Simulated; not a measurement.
## Bands by layer and vacuum level of bilayer T-CdCl2

Wanted: the bands by layer, the work function or ionisation potential, and valence spectra of bilayer T-CdCl2.

Program: an electronic-structure code. Level of theory: DFT, PBEsol, plane-wave PAW, default files, scalar-relativistic, in the first sound run; inputs show where later runs differ. Results are calculated unless marked as measured.

Most raw output is cut from this account.

**1. The structure**

The cell holds 6 atoms: 4 Cl and 2 Cd. Its edges and angles: a = 3.850 Å, b = 3.850 Å, c = 23.730 Å, α = 90.0°, β = 90.0°, γ = 120.0°. It derives from CdCl2. How the cell was made: sheets cut from a layered crystal; 2 sheets. Regions: L1, 1 atom (1 Cl); L2, 1 atom (1 Cd); L3, 1 atom (1 Cl); rest, 3 atoms (2 Cl and 1 Cd). Vacuum lies along c.

**2. Relaxation**

Levels and vacuum steps follow bond lengths, so the atoms are relaxed first. A dispersion term is on, which sets the spacing of the sheets.

Contents of input.yaml:

```yaml
crystal:
  lattice:
    - [3.85, 0.0, 0.0]
    - [-1.925, 3.334197805, 0.0]
    - [0.0, 0.0, 23.73]
  atoms:
    - { symbol: Cl, position: [0.0, 0.0, 0.683944374] }
    - { symbol: Cd, position: [0.333333333, 0.666666667, 0.622629583] }
    - { symbol: Cl, position: [0.666666667, 0.333333333, 0.561314791] }
    - { symbol: Cl, position: [0.333333333, 0.666666667, 0.438685209] }
    - { symbol: Cd, position: [0.666666667, 0.333333333, 0.377370417] }
    - { symbol: Cl, position: [0.0, 0.0, 0.316055626] }
kpoints:
  mp_grid: { grid: [6, 6, 1] }
scf:
  occupations: { method: fermi_dirac, width: 0.02 }
  n_extra_bands: 8
hamiltonian:
  xc: pbesol
  pseudopotentials: { kind: paw }
  dispersion: d3bj
output:
  forces: true
  write_potential: true
  volumetric_format: []
relax:
  f_tol: 0.03
  max_steps: 45
  cell: { fix: [c, alpha, beta] }
```

Started as:

```
> dft run input.yaml --threads 4 --pin off --max-ram 12288MiB --backend cpu --events-out ev --progress --plain --runs-dir out
```

It took 6.4 s on 4 threads of Intel Xeon Platinum 8488C (Sapphire Rapids), shared host; peak memory 0.74 GiB; 23 s of CPU time.

Relaxation path:

```csv
step,energy less that of the first step (eV),largest force component (eV/Å),pressure (GPa),volume (Å³)
1,0.0000,0.2996,-1.20,304.61
2,-0.0435,0.2179,0.49,295.45
3,-0.0587,0.0316,-0.07,294.79
4,-0.0591,0.0180,-0.04,294.39
5,-0.0595,0.0015,0.01,293.38
6*,-0.0589,0.0016,0.01,293.38
```

Relaxation steps marked * repeat the geometry before them on a plane-wave basis chosen anew for their cell, so energy and pressure can jump there.

Forces are held to the 12 operations that the run works with; a distortion that breaks them can't arise in this run.

```csv
cell as run,before,after,change
a (Å),3.850,3.778,-1.9 %
b (Å),3.850,3.778,-1.9 %
```

The atoms that moved most (Å, along periodic axes as changes of fractional coordinates times the final cell, across vacuum about the mean position):

```csv
atom,dx,dy,dz,length
Cl1,0.000,0.000,-0.077,0.077
Cl6,0.000,0.000,0.077,0.077
Cd5,0.000,0.000,0.067,0.067
Cd2,0.000,0.000,-0.067,0.067
Cl4,0.000,0.000,0.046,0.046
Cl3,0.000,0.000,-0.046,0.046
```

Final coordinates:

```xyz
6
Lattice="3.7783 0.0000 0.0000 -1.8892 3.2721 0.0000 0.0000 0.0000 23.7300" Properties=species:S:1:pos:R:3
Cl    0.0000    0.0000   16.1528
Cd    0.0000    2.1814   14.7077
Cl    1.8892    1.0907   13.2742
Cl    0.0000    2.1814   10.4558
Cd    1.8892    1.0907    9.0223
Cl    0.0000    0.0000    7.5772
```

This step gave:

```yaml
free_energy: -20618.8655 eV
fermi_energy: -0.02093 eV
symmetry_operations: 12
pressure: 0.007917 GPa
gap_on_the_k_mesh: 3.787 eV
ionisation_potential_upper_face: 7.866 eV
upper_vacuum_level_less_the_lowest_empty_level_kohn_sham_affinity: 4.079 eV
ionisation_potential_lower_face: 7.866 eV
```

The relaxation ends with a largest force component of 0.0016 eV/Å.

**3. Layer-resolved bands, DOS and potential**

The main run: bands along the zone's path, each state's share in the top and middle regions, the DOS and the planar potential.

Contents of input.yaml:

```yaml
crystal:
  lattice:
    - [3.7783254248, 0.0, 0.0]
    - [-1.8891627124, 3.2721258016, 0.0]
    - [0.0, 0.0, 23.73]
  atoms:
    - { symbol: Cl, position: [0.0, 0.0, 0.6806902062] }
    - { symbol: Cd, position: [0.3333333333, 0.6666666667, 0.61979454] }
    - { symbol: Cl, position: [0.6666666667, 0.3333333333, 0.5593843076] }
    - { symbol: Cl, position: [0.3333333333, 0.6666666667, 0.4406156924] }
    - { symbol: Cd, position: [0.6666666667, 0.3333333333, 0.38020546] }
    - { symbol: Cl, position: [0.0, 0.0, 0.3193097938] }
kpoints:
  mp_grid: { grid: [12, 12, 1] }
scf:
  occupations: { method: fermi_dirac, width: 0.02 }
  n_extra_bands: 9
hamiltonian:
  xc: pbesol
  pseudopotentials: { kind: paw }
output:
  forces: true
  write_potential: true
  volumetric_format: []
  efg: { contact_densities: true }
  dos:
    projected: true
    de: 0.05
    e_range: [-30, 12]
    method: { smearing: { sigma: 0.12, scheme: gaussian } }
  eigenstates:
    kpoints:
      - [0.33333333, 0.33333333, 0.0]
      - [0.31666667, 0.31666667, 0.0]
      - [0.3, 0.3, 0.0]
      - [0.28333333, 0.28333333, 0.0]
      - [0.26666667, 0.26666667, 0.0]
      - [0.25, 0.25, 0.0]
      # [... 40 more points ...]
      - [0.36666667, 0.26666667, 0.0]
      - [0.35, 0.3, 0.0]
    e_range: [-8.0, 6.0]
    unfold:
      supercell_matrix: [[1, 0, 0], [0, 1, 0], [0, 0, 1]]
      layers:
        axis: 3
        edges: [0.150747, 0.410411, 0.410511, 0.589489, 0.589589, 0.849252]
```

It took 7.5 s on 4 threads; peak memory 0.86 GiB; 28 s of CPU time.

This step gave:

| Property | Result |
| --- | --- |
| free energy | -20617.8438 eV |
| Fermi energy | -0.01129 eV |
| zero of energy | valence-band maximum |
| share of occupied states in no projected shell | 0.0074 of the occupied states in the window |
| ionisation potential, upper face | 7.867 eV |
| ionisation potential, lower face | 7.867 eV |

A(k,E), total over k along the path and E. Zero: valence-band maximum.

Ten even steps from '_' (0.0 eV⁻¹) to '@' (8.0 eV⁻¹), each cell a mean:
```
==--======----::____________________..::..________..::==--==
______________::--::..______..::----::::::--------::::______
__________________::::..::::::::____________________________
______________________::::::________________________________
____________________________________________________________
____________________________________________________________
____________________________________________________________
____________________________________________________________
____________________________________________________________
____________________________________________________________
____..............::==**##**==--------------------::....____
%%%%##**++****##%%%%%%########%%++----====++++==++**##%%%%%%
____..::--==++==++%%%%%%##%%%%@@@@@@**--..__________________
__..--==--::--##**::..______..::==--++**##%%%%%%##++--::..__
****====++**==::__________________::--::____......--++**##**
****++==--..__________......__________::--::..____..::==++**
________..::--======----------======--::::::--------::..____
====--==--::..________________________::----========----====
____________________________________________________________
____________________________________________________________
____________________________________________________________
__________________________________________....::......______
```
Columns: k along the path (Å⁻¹) from 0 to 2.62; rows upwards: E (eV) from -5.78 to 5.53.

A(k,E), top over k along the path and E. Zero: valence-band maximum.

Values in eV⁻¹, 12 rows by 16 columns, each cell a mean:
```
0.64 0.69 0.64 0.64 0.58 0.22 0.04 0.10 0.38 0.62 0.63 0.64 0.53 0.65 0.73 0.63
0.01 0.01 0.01 0.02 0.13 0.51 0.69 0.62 0.32 0.04 0.03 0.08 0.15 0.06 0.02 0.01
0.01 0.01 0.01 0.01 0.01 0.02 0.05 0.03 0.01 0.01 0.01 0.01 0.01 0.01 0.01 0.01
0.01 0.01 0.01 0.01 0.01 0.01 0.01 0.01 0.01 0.01 0.01 0.01 0.01 0.01 0.01 0.01
0.01 0.01 0.01 0.01 0.02 0.02 0.02 0.02 0.02 0.02 0.01 0.01 0.01 0.01 0.01 0.01
0.08 0.18 0.23 0.23 0.26 0.56 0.95 0.75 0.50 0.42 0.44 0.44 0.44 0.33 0.18 0.08
1.22 1.16 1.13 1.48 1.72 2.01 1.76 1.87 2.03 1.40 0.92 0.81 0.76 0.87 1.18 1.21
0.61 0.81 0.96 1.15 0.99 0.35 0.28 0.29 0.57 1.08 1.12 1.20 1.16 1.19 1.01 0.63
1.23 0.96 0.72 0.17 0.25 0.40 0.48 0.43 0.35 0.19 0.57 0.58 0.48 0.56 0.87 1.18
0.62 0.58 0.63 0.59 0.48 0.31 0.30 0.30 0.36 0.57 0.63 0.67 0.79 0.70 0.58 0.62
0.04 0.04 0.03 0.02 0.02 0.02 0.02 0.02 0.02 0.02 0.03 0.03 0.04 0.04 0.04 0.04
0.20 0.17 0.11 0.07 0.07 0.11 0.12 0.12 0.09 0.07 0.13 0.27 0.44 0.36 0.24 0.19
```
Columns: k along the path (Å⁻¹) from 0 to 2.62; rows upwards: E (eV) from -5.78 to 5.53.

A(k,E), middle over k along the path and E. Zero: valence-band maximum.

Values in eV⁻¹, 12 rows by 16 columns, each cell a mean:
```
0.57 0.62 0.59 0.61 0.55 0.20 0.04 0.09 0.34 0.60 0.60 0.60 0.49 0.60 0.67 0.56
0.01 0.01 0.01 0.02 0.14 0.52 0.66 0.60 0.34 0.04 0.03 0.08 0.16 0.06 0.01 0.01
0.01 0.01 0.01 0.01 0.01 0.02 0.05 0.03 0.01 0.01 0.01 0.01 0.01 0.01 0.01 0.01
0.01 0.01 0.01 0.01 0.01 0.01 0.01 0.01 0.01 0.01 0.01 0.01 0.01 0.01 0.01 0.01
0.01 0.02 0.02 0.02 0.02 0.03 0.03 0.03 0.02 0.02 0.02 0.02 0.02 0.02 0.02 0.01
0.11 0.27 0.36 0.37 0.40 0.78 1.31 1.06 0.73 0.66 0.70 0.66 0.64 0.48 0.25 0.10
1.57 1.46 1.45 2.01 2.39 2.99 3.00 2.96 2.82 1.81 1.11 0.93 0.87 1.07 1.50 1.53
0.82 1.07 1.22 1.53 1.54 0.59 0.33 0.40 0.97 1.59 1.60 1.74 1.69 1.71 1.36 0.84
1.59 1.29 1.08 0.32 0.28 0.38 0.40 0.38 0.37 0.28 0.82 0.75 0.56 0.69 1.11 1.50
0.81 0.73 0.76 0.69 0.55 0.39 0.40 0.39 0.43 0.66 0.73 0.80 0.99 0.89 0.74 0.82
0.03 0.03 0.02 0.02 0.01 0.01 0.01 0.01 0.01 0.01 0.02 0.03 0.03 0.03 0.03 0.03
0.03 0.03 0.02 0.01 0.01 0.02 0.02 0.02 0.01 0.01 0.02 0.04 0.06 0.05 0.04 0.03
```
Columns: k along the path (Å⁻¹) from 0 to 2.62; rows upwards: E (eV) from -5.78 to 5.53.

Peaks of A(k,E) at the labelled points: for each region the eleven nearest the zero at most, each over 6 % of that point's highest, and the highest may be left out; weight and spread sum the levels within three half widths or 0.3 eV, so near peaks share levels. Peaks of the spectral function, the first 40 of 83 rows:

```csv
point,weight on,E (eV),A (1/eV),weight near the peak,rms spread of levels (eV)
K,total,-3.48,12.47,2,0
K,total,-2.3,16.09,4,0.079
K,total,-2.16,8.351,6,0.187
K,total,-1.9,13.17,3,0.114
K,total,-0.48,9.368,4,0.074
K,total,-0.4,15,4,0.074
K,total,-0.3,9.258,4,0.074
K,total,5.44,12.68,2,0
K,top,-3.48,3.741,0.599,0
K,top,-2.3,5.312,1.21,0.074
K,top,-2.16,2.408,1.821,0.186
K,top,-1.9,4.019,0.886,0.112
K,top,-0.48,3.058,1.217,0.078
K,top,-0.4,4.199,1.217,0.078
K,top,-0.3,2.84,1.217,0.078
K,top,5.44,4.387,0.692,0
K,middle,-3.48,4.986,0.8,0
K,middle,-2.32,5.495,1.578,0.086
K,middle,-2.16,3.532,2.355,0.189
K,middle,-1.9,5.123,1.228,0.117
K,middle,-0.4,6.59,1.564,0.067
K,middle,5.44,3.895,0.615,0
Γ,total,-3.06,6.51,1,0
Γ,total,-2.7,6.484,1,0
Γ,total,-1.14,6.562,1,0
Γ,total,-0.72,16.32,5,0.088
Γ,total,-0.64,16.66,5,0.088
Γ,total,-0.48,8.4,5,0.088
Γ,total,-0.06,17.66,4,0.035
Γ,total,-0.02,17.49,4,0.035
Γ,total,3.78,6.298,1,0
Γ,total,4.4,6.217,1,0
Γ,top,-3.06,1.916,0.293,0
Γ,top,-2.7,2.368,0.367,0
Γ,top,-1.14,2.143,0.331,0
Γ,top,-0.72,3.85,1.283,0.088
Γ,top,-0.64,4.462,1.283,0.088
Γ,top,-0.48,2.346,1.283,0.088
Γ,top,-0.06,5.569,1.221,0.035
Γ,top,3.78,2.042,0.324,0
```

The DOS has structure finer than the step of the table below, so its rows give means over 1 eV, whole bins alone (the curve runs from -15.7 to 8.55 eV). Peaks (eV: height): total -13.2: 22.1, -6.1: 38.7, -0.2: 14.1, 5.1: 6.75; Cl 3p -6.4: 2.08, -3.4: 4.65, -1.6: 8.23, -0.2: 13.1; Cd 4d -6.1: 37.2; Cd 5s -13.6: 0.517, -3.4: 1.90, 5.1: 4.04; Cl 3s -13.2: 21.2.

* holds the states left over by the projection beside any projected weight of its own. Table of DOS by E, zero at the valence-band maximum; means over each step; values in states/eV/cell:

```csv
E (eV),total,Cl 3p,Cd 4d,Cd 5s,Cl 3s,Cd 5p*
-15,0,0,0,0,0,0
-14,1.14,0.00843,0.00349,0.160,0.968,2.8e-4
-13,6.86,0.0331,0.157,0.138,6.52,0.00198
-12,0,0,0,0,0,0
-11,0,0,0,0,0,0
-10,0,0,0,0,0,0
-9,0,0,0,0,0,0
-8,0,0,0,0,0,0
-7,1.49,0.116,1.37,0.00163,0.00491,0.00283
-6,18.5,0.814,17.5,0.0335,0.150,0.0222
-5,7.9e-5,0,7.5e-5,0,0,0
-4,0.654,0.432,0.0347,0.175,0.00981,0.00307
-3,4.77,3.55,0.184,0.817,0.150,0.0681
-2,5.36,5.03,0.137,0.0180,0.0168,0.159
-1,6.69,6.37,0.179,0.0123,0.0130,0.113
0,6.53,6.06,0.430,0.00257,0.00347,0.0320
1,0,0,0,0,0,0
2,0,0,0,0,0,0
3,4.7e-5,0,0,3.0e-5,0,0
4,0.236,0.0602,2.0e-4,0.145,0.0264,0.00454
5,3.65,1.07,0.00201,2.19,0.118,0.273
6,0.289,0.0358,5.9e-5,0.0704,0.00123,0.182
7,2.37,0.0446,3.6e-4,0.0327,0.00580,2.29
8,3.45,0.0637,6.4e-4,0.0221,0.00351,3.36
```

Sums over each group's atoms; a table of it gives point samples, which can step over narrow peaks. The DOS of the group by E, zero at the valence-band maximum; 7 of 10 lines; values in states/eV:

```csv
E (eV),other layers: Cl 3p,layer 2: Cd 4d,other layers: Cd 4d,layer 1: Cl 3p,layer 3: Cl 3p,layer 2: Cd 5s,other layers: Cd 5s
-15,0,0,0,0,0,0,0
-14,3.7e-4,5.8e-5,5.8e-5,2.4e-4,1.3e-4,0.0147,0.0147
-13,0.0127,0.0933,0.0933,0.00672,0.00600,0.0115,0.0115
-12,0,0,0,0,0,0,0
-11,0,0,0,0,0,0,0
-10,0,0,0,0,0,0,0
-9,0,0,0,0,0,0,0
-8,0,0,0,0,0,0,0
-7,5.1e-5,5.9e-4,5.9e-4,2.5e-5,2.7e-5,0,0
-6,0.422,15.7,15.7,0.210,0.212,0.0217,0.0217
-5,0,0,0,0,0,0,0
-4,4.9e-4,4.8e-5,4.8e-5,1.9e-4,3.0e-4,2.0e-4,2.0e-4
-3,1.49,0.0793,0.0793,0.685,0.802,0.331,0.331
-2,2.17,0.0713,0.0713,1.05,1.12,0.00947,0.00947
-1,2.39,0.0386,0.0386,1.24,1.15,0.00314,0.00314
0,3.94,0.280,0.280,1.80,2.13,6.3e-4,6.3e-4
1,0,0,0,0,0,0,0
2,0,0,0,0,0,0,0
3,0,0,0,0,0,0,0
4,0.0364,1.3e-4,1.3e-4,0.0216,0.0148,0.0964,0.0964
5,0.755,0.00161,0.00161,0.378,0.377,1.55,1.55
6,4.9e-5,0,0,8.8e-6,4.0e-5,5.8e-5,5.8e-5
7,0.0226,2.1e-4,2.1e-4,0.0130,0.00961,0.0205,0.0205
8,0.0401,3.3e-4,3.3e-4,0.0222,0.0179,0.0102,0.0102
```

This run's widths, added to any smearing of the DOS itself: Gaussian 0.3 eV, Lorentzian 0.05 eV. Intensity against binding energy, zero at the valence-band maximum; values in % of the maximum within 13 eV:

```csv
binding energy (eV),21.2 eV,40.8 eV,1486.7 eV,8047.8 eV,9251.7 eV
-1.0,0.543,0.0345,0.0547,0.0535,0.0551
-0.5,1.78,0.0954,0.161,0.146,0.149
0.0,63.9,3.15,5.54,4.77,4.79
0.5,83.4,3.89,6.69,5.74,5.79
1.0,51.9,1.58,3.43,2.96,3.02
1.5,69.5,2.06,4.61,4.14,4.25
2.0,42.2,1.46,3.06,2.87,2.96
2.5,33.4,1.23,2.54,2.65,2.79
3.0,29.0,1.38,3.14,7.72,9.05
3.5,27.5,1.55,3.44,10.1,12.1
4.0,1.09,0.172,0.236,0.427,0.484
4.5,0.436,0.222,0.239,0.279,0.290
5.0,0.467,0.463,0.474,0.495,0.501
5.5,1.94,3.03,3.03,3.06,3.06
6.0,52.8,86.7,86.6,86.7,86.7
6.5,37.4,52.3,52.3,51.9,51.9
7.0,1.01,1.37,1.38,1.38,1.39
7.5,0.286,0.359,0.365,0.378,0.381
8.0,0.157,0.180,0.185,0.200,0.204
8.5,0.104,0.109,0.115,0.134,0.138
9.0,0.0763,0.0742,0.0807,0.104,0.109
9.5,0.0592,0.0545,0.0624,0.0916,0.0979
10.0,0.0479,0.0426,0.0526,0.0912,0.0995
10.5,0.0398,0.0354,0.0489,0.103,0.114
11.0,0.0337,0.0319,0.0517,0.132,0.149
11.5,-,0.0325,0.0652,0.200,0.228
12.0,-,0.0424,0.109,0.384,0.442
12.5,-,0.110,0.345,1.33,1.54
13.0,-,5.11,16.9,66.5,76.9
13.5,-,2.77,12.1,51.2,59.6
14.0,-,0.219,1.03,4.54,5.31
14.5,-,0.0330,0.107,0.419,0.485
15.0,-,0.0192,0.0534,0.196,0.227
15.5,-,0.0136,0.0338,0.117,0.135
```

Maxima picked by a test of local sharpness, so broad peaks and shoulders can be missing; peaks within 0.45 eV of a curve's cut are left out. Valence peaks, by row:

```csv
photon energy (eV),binding energy (eV),height (% of the maximum within 13 eV),main shell,its share (%)
21.2,6.18,63.26,Cd 4d,81.64
21.2,3.28,36.39,Cl 3p,98.38
21.2,2.48,33.59,Cl 3p,99.05
21.2,1.48,69.84,Cl 3p,99.48
21.2,0.23,100,Cl 3p,98.51
40.8,13.18,8.289,Cl 3s,84.76
40.8,6.13,100,Cd 4d,99.64
40.8,0.23,4.921,Cd 4d,56.32
1487,13.18,29,Cl 3s,95.22
1487,6.13,100,Cd 4d,98.82
1487,3.33,4.444,Cl 3p,47.76
1487,1.53,4.634,Cl 3p,86.88
1487,0.23,8.546,Cl 3p,67.5
8048,13.18,115.5,Cl 3s,97.91
8048,6.13,100,Cd 4d,97.02
8048,3.33,13.1,Cd 5s,66.88
8048,1.53,4.162,Cl 3p,75.43
8048,0.23,7.359,Cl 3p,61.34
9252,13.18,133.8,Cl 3s,97.98
9252,6.13,100,Cd 4d,96.58
9252,3.33,15.64,Cd 5s,70.55
9252,1.53,4.277,Cl 3p,73.9
9252,0.23,7.404,Cl 3p,61.39
```

[end of part 1 of 2]

[Logs are printed without paths, hosts, clocks, repeated set-up lines and the standing remarks that a program may print on its own settings, such as how far it seeks lower states.]

[Hosts, paths, dates, database ids (printed as entryN), source tags and the programs' standing remarks are cut or masked in the printed files.]

[Maps of the electrostatic potential energy from the program leave out the sawtooth potential of an applied field or a dipole correction, so their vacuum need not be flat; work functions include it.]
